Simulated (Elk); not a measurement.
**RbCl (Fm-3m): optical spectra by all-electron TDDFT kernels and BSE**

Can a cheap TDDFT kernel stand in for the Bethe-Salpeter equation in RbCl (Fm-3m)?

Program: Elk 11.2.3 (patched build). Level of theory: PBE with a scissors shift, linear response and BSE, all-electron APW+lo. Results are calculated unless marked as measured.

Most raw output is cut from this account.

The database entry behind the starting cell differs from later determinations by our own check (about 0.5 % short), so it need not match the best structure at ambient conditions.

## 1. The starting structure

The structure is cubic, space group Fm-3m (No. 225). Conventional cell: a = 6.548 Å, b = 6.548 Å, c = 6.548 Å, α = 90.00°, β = 90.00°, γ = 90.00°. Rb has 6 Cl at 3.27 Å nearest. Cl has 6 Rb at 3.27 Å nearest. Farther neighbours and most contacts between anions are not listed.

As a file:

```cif
data_structure
_symmetry_space_group_name_H-M 'Fm-3m'
_symmetry_Int_Tables_number 225
_cell_length_a 6.5480
_cell_length_b 6.5480
_cell_length_c 6.5480
_cell_angle_alpha 90.000
_cell_angle_beta 90.000
_cell_angle_gamma 90.000
_cell_volume 280.75
loop_
_atom_site_label
_atom_site_type_symbol
_atom_site_symmetry_multiplicity
_atom_site_Wyckoff_symbol
_atom_site_fract_x
_atom_site_fract_y
_atom_site_fract_z
_atom_site_occupancy
Rb1 Rb 4 a 0.00000 0.00000 0.00000 1
Cl1 Cl 4 b 0.50000 0.00000 0.00000 1
```

The cell and positions come from the Crystallography Open Database and are kept as given unless a step says otherwise.

## 2. Ground state

The input, elk.in:

```
tasks
  0

xctype
  20

rgkmax
  8.5

gmaxvr
  18.0

lmaxapw
  10

lmaxo
  8

nxlo
  2

lorbcnd
  .true.

autolinengy
  .true.

tshift
  .false.

ngridk
  6 6 6

swidth
  0.0005

maxscl
  80

sppath
  './'

avec
  -0.0000000000 6.1869633320 6.1869633320
  6.1869633320 0.0000000000 6.1869633320
  6.1869633320 6.1869633320 -0.0000000000

atoms
  2
  'Rb.in'
  1
  0.0000000000 0.0000000000 0.0000000000
  'Cl.in'
  1
  0.5000000000 0.5000000000 0.5000000000
```

Run with:

```console
$ OMP_NUM_THREADS=4 elk > log
```

It took 14 s on 4 threads of Arm Neoverse V1, shared host; peak memory 0.21 GiB; 35 s of CPU time.

Gap 5.06 eV, least direct gap 5.06 eV on this mesh.

## 3. TB09 potential

The TB09 potential is fitted to give wider gaps than a GGA at the cost of a density functional; the difference of the two least direct gaps sets the scissors shift.

Edit elk.in of step 2 so:

```diff
@@ -4,3 +4,3 @@
 xctype
-  20
+  100 208 12
 
@@ -18,9 +18,3 @@
 
-nxlo
-  2
-
 lorbcnd
-  .true.
-
-autolinengy
   .true.
@@ -37,3 +31,12 @@
 maxscl
-  80
+  35
+
+mixtype
+  3
+
+epspot
+  1.e-5
+
+epsengy
+  1.0
```

Run with:

```console
$ OMP_NUM_THREADS=4 elk > log
```

Run time: 48 s. Hardware: 4 threads; peak memory 0.22 GiB.

Gap 8.10 eV, least direct gap 8.10 eV on this mesh. The potential's own target was not met, but the gap had settled. The shift taken is 3.039 eV.

## 4. Shifted mesh for spectra

Spectra converge faster on a mesh shifted off the symmetry points, so the states are solved again there.

Edit elk.in of step 3 so:

```diff
@@ -4,3 +4,3 @@
 xctype
-  100 208 12
+  20
 
@@ -18,3 +18,9 @@
 
+nxlo
+  2
+
 lorbcnd
+  .true.
+
+autolinengy
   .true.
@@ -25,3 +31,3 @@
 ngridk
-  6 6 6
+  4 4 4
 
@@ -31,12 +37,9 @@
 maxscl
-  35
+  80
 
-mixtype
-  3
+vkloff
+  0.05 0.15 0.25
 
-epspot
-  1.e-5
-
-epsengy
-  1.0
+nempty
+  10
```

Run with:

```console
$ OMP_NUM_THREADS=4 elk > log
```

Wall time 32 s (4 threads); peak memory 0.23 GiB; 1.8 min of CPU time.

Gap 5.14 eV, least direct gap 5.14 eV on this mesh.

## 5. Independent particles

The simplest spectrum: a sum over transitions, no local fields.

Edit elk.in of step 4 so:

```diff
@@ -1,3 +1,4 @@
 tasks
-  0
+  120
+  121
 
@@ -33,8 +34,2 @@
 
-swidth
-  0.0005
-
-maxscl
-  80
-
 vkloff
@@ -44,2 +39,20 @@
   10
+
+swidth
+  0.00551
+
+scissor
+  0.11167
+
+gmaxrf
+  2.5
+
+wplot
+  341 100 0
+  0.0 0.6282
+
+optcomp
+  1 1
+  2 2
+  3 3
```

Run with:

```console
$ OMP_NUM_THREADS=4 elk > log
```

Wall time 1.8 s (4 threads); peak memory 0.17 GiB.

ε(0) = 2.23, tallest peak 3.56 at 12.78 eV.

## 6. RPA with local fields

Local fields come in through the Hartree kernel.

Edit elk.in of step 5 so:

```diff
@@ -1,4 +1,3 @@
 tasks
-  120
-  121
+  320
 
@@ -47,3 +46,3 @@
 gmaxrf
-  2.5
+  1.5
 
@@ -57,2 +56,5 @@
   3 3
+
+fxctype
+  1
```

Run with:

```console
$ OMP_NUM_THREADS=4 elk > log
```

Elapsed: 5 s, on 4 threads; peak memory 0.18 GiB.

ε(0) = 1.96, tallest peak 2.76 at 13.94 eV.

## 7. Bootstrap kernel

The bootstrap kernel is long-ranged and tied to the screening, and can bind an exciton.

Edit elk.in of step 6 so:

```diff
@@ -58,3 +58,3 @@
 fxctype
-  1
+  210
```

Run with:

```console
$ OMP_NUM_THREADS=4 elk > log
```

Run time: 5.4 s. Hardware: 4 threads; peak memory 0.18 GiB.

ε(0) = 2.31, tallest peak 4.99 at 9.12 eV.

## 8. Adiabatic LDA kernel

A local kernel lacks the 1/q² term that binds excitons in a solid.

Edit elk.in of step 7 so:

```diff
@@ -58,3 +58,3 @@
 fxctype
-  210
+  3
```

Run with:

```console
$ OMP_NUM_THREADS=4 elk > log
```

Run time: 7.8 s. Hardware: 4 threads; peak memory 0.19 GiB.

ε(0) = 2.05, tallest peak 3.20 at 13.89 eV.

## 9. Inverse dielectric matrix

The static inverse dielectric matrix screens the electron-hole attraction in the next steps.

Edit elk.in of step 8 so:

```diff
@@ -1,3 +1,3 @@
 tasks
-  320
+  180
 
@@ -46,3 +46,3 @@
 gmaxrf
-  1.5
+  2.5
 
@@ -56,5 +56,2 @@
   3 3
-
-fxctype
-  3
```

Run with:

```console
$ OMP_NUM_THREADS=4 elk > log
```

It took 64 s on 4 threads; peak memory 0.18 GiB.

## 10. BSE

Light makes an electron and a hole together. The Bethe-Salpeter equation adds their screened attraction and their exchange, in a window of bands around the gap.

Edit elk.in of step 9 so:

```diff
@@ -1,3 +1,5 @@
 tasks
-  180
+  185
+  186
+  187
 
@@ -57,2 +59,8 @@
 
+nvbse
+  3
+
+ncbse
+  3
+
 sppath
```

Run with:

```console
$ OMP_NUM_THREADS=4 elk > log
```

Elapsed: 53 s, on 4 threads; peak memory 0.19 GiB; 3.6 min of CPU time.

ε(0) = 1.60, tallest peak 4.10 at 6.82 eV; lowest state 6.797 eV.

The ε₂, BSE has structure finer than the step of the table below, so its rows give means over 0.5 eV, whole bins alone (the curve runs from 0 to 17.0 eV). Peaks (eV: height): 6.82: 4.10, 7.62: 3.42, 7.97: 3.21, 11.48: 1.43.

Broadening 0.15 eV; scissors 3.04 eV from TB09; shifted mesh; transition window only; mean of xx, yy and zz. Limits: finite bands, cutoff and mesh; exciton not shown settled in the k mesh. The ε₂, BSE by photon energy; means over each step:

photon energy (eV), ε₂, BSE and a bar:
```
      0.5       0.00 
      1.0       0.00 
      1.5       0.00 
      2.0       0.01 
      2.5       0.01 
      3.0       0.01 
      3.5       0.02 
      4.0       0.02 
      4.5       0.03 
      5.0       0.05 #
      5.5       0.09 #
      6.0       0.20 ##
      6.5       1.25 ###############
      7.0       2.17 ###########################
      7.5       2.16 ###########################
      8.0       2.42 ##############################
      8.5       1.15 ##############
      9.0       1.13 ##############
      9.5       0.96 ############
     10.0       0.98 ############
     10.5       0.46 ######
     11.0       0.45 ######
     11.5       1.13 ##############
     12.0       0.43 #####
     12.5       0.14 ##
     13.0       0.05 #
     13.5       0.03 
     14.0       0.02 
     14.5       0.01 
     15.0       0.01 
     15.5       0.01 
     16.0       0.01 
     16.5       0.01
```

## 11. BSE, triplet (no exchange term)

Edit elk.in of step 10 so:

```diff
@@ -65,2 +65,5 @@
 
+hxbse
+  .false.
+
 sppath
```

Run with:

```console
$ OMP_NUM_THREADS=4 elk > log
```

Run time: 42 s. Hardware: 4 threads; peak memory 0.19 GiB.

The lowest triplet lies at 6.698 eV; without spin-orbit coupling triplets are dark, so no spectrum is read.

## 12. BSE, no direct term

Edit elk.in of step 11 so:

```diff
@@ -65,3 +65,3 @@
 
-hxbse
+hdbse
   .false.
```

Run with:

```console
$ OMP_NUM_THREADS=4 elk > log
```

It took 12 s on 4 threads; peak memory 0.19 GiB.

ε(0) = 1.44, tallest peak 3.22 at 11.38 eV; lowest state 8.181 eV.

## 13. BSE, fewer transitions

Edit elk.in of step 12 so:

```diff
@@ -60,9 +60,6 @@
 nvbse
-  3
+  2
 
 ncbse
-  3
-
-hdbse
-  .false.
+  2
```

Run with:

```console
$ OMP_NUM_THREADS=4 elk > log
```

Wall time 33 s (4 threads); peak memory 0.18 GiB.

ε(0) = 1.39, tallest peak 3.66 at 7.72 eV; lowest state 6.930 eV.

## 14. BSE, beyond Tamm-Dancoff

Edit elk.in of step 13 so:

```diff
@@ -60,6 +60,9 @@
 nvbse
-  2
+  3
 
 ncbse
-  2
+  3
+
+bsefull
+  .true.
```

Run with:

```console
$ OMP_NUM_THREADS=4 elk > log
```

The job ended after 91 s (4 threads; peak memory 0.22 GiB).

ε(0) = 1.60, tallest peak 4.10 at 6.82 eV; lowest state 6.797 eV.

## 15. BSE, more valence bands than there are

Edit elk.in of step 14 so:

```diff
@@ -60,3 +60,3 @@
 nvbse
-  3
+  200
 
@@ -64,5 +64,2 @@
   3
-
-bsefull
-  .true.
```

Run with:

```console
$ OMP_NUM_THREADS=4 elk > log
```

Wall time 0.71 s (4 threads); peak memory 0.14 GiB.

The run stopped with an error after 0.71 s.

The program's words: Error(genidxbse): not enough valence states, reduce nvbse

The fault put into this input: more valence bands than there are.

## 16. The spectra together

All on the shifted 4×4×4 mesh, broadened by 0.15 eV. Times are wall times on 4 threads of Arm Neoverse V1, shared host, good to a factor of about two. BSE times leave out the screening step.

```csv
level,ε(0),tallest peak (eV),height,lowest state (eV),binding (eV),time
independent particles,2.23,12.78,3.56,-,-,1.8 s
RPA with local fields,1.96,13.94,2.76,-,-,5 s
bootstrap kernel,2.31,9.12,4.99,-,-,5.4 s
adiabatic LDA kernel,2.05,13.89,3.20,-,-,7.8 s
BSE,1.60,6.82,4.10,6.797,1.378,53 s
"BSE, triplet (no exchange term)",-,-,-,6.698,1.477,42 s
"BSE, no direct term",1.44,11.38,3.22,8.181,-0.006,12 s
"BSE, fewer transitions",1.39,7.72,3.66,6.930,1.245,33 s
"BSE, beyond Tamm-Dancoff",1.60,6.82,4.10,6.797,1.378,91 s
```

## 17. What came out

```json
{
  "PBE gap": "5.06 eV",
  "TB09 gap": "8.10 eV (loop not fully converged; the shift rests on it)",
  "lowest exciton, BSE": "6.80 eV (not settled in the k mesh)",
  "kernel nearest to BSE": "bootstrap kernel"
}
```

**Reading.** Judged by the weight under ε₂ up to 1 eV above the direct gap, bootstrap kernel comes nearest to BSE (47 % of it); the others hold 12 % (independent particles), 11 % (adiabatic LDA kernel) and 10 % (RPA with local fields). BSE puts the lowest exciton at 6.80 eV, 1.38 eV under the least direct gap on this mesh; one mesh cell's Coulomb term is 1.26 eV, so the binding is not shown settled. Local fields lower ε(0) from 2.23 to 1.96. BSE gives 1.60 from its narrow window of bands, against 1.44 without the direct term. No kernel puts its tallest peak under the direct gap; smaller peaks under it are not judged by this test. The variant «triplet (no exchange term)» moves the lowest state by −0.099 eV. The variant «no direct term» moves the lowest state by +1.384 eV. The variant «fewer transitions» moves the lowest state by +0.133 eV. The variant «beyond Tamm-Dancoff» moves the lowest state by under 1 meV. The mesh is coarse, so peak shapes are jagged and only trends between levels carry over. The shifted mesh breaks the symmetry, so axes that should agree can differ.

[Paths, hosts, dates, memory and timing lines, banners, echoed tables and standing remarks are left out of the program output.]

[Logs are printed without paths, hosts, clocks, repeated set-up lines and the standing remarks that a program may print on its own settings, such as how far it seeks lower states.]

[Runs of the session that timed out or met a known fault of the program may be left out.]

[Hosts, paths, dates, database ids (printed as entryN), source tags and the programs' standing remarks are cut or masked in the printed files.]
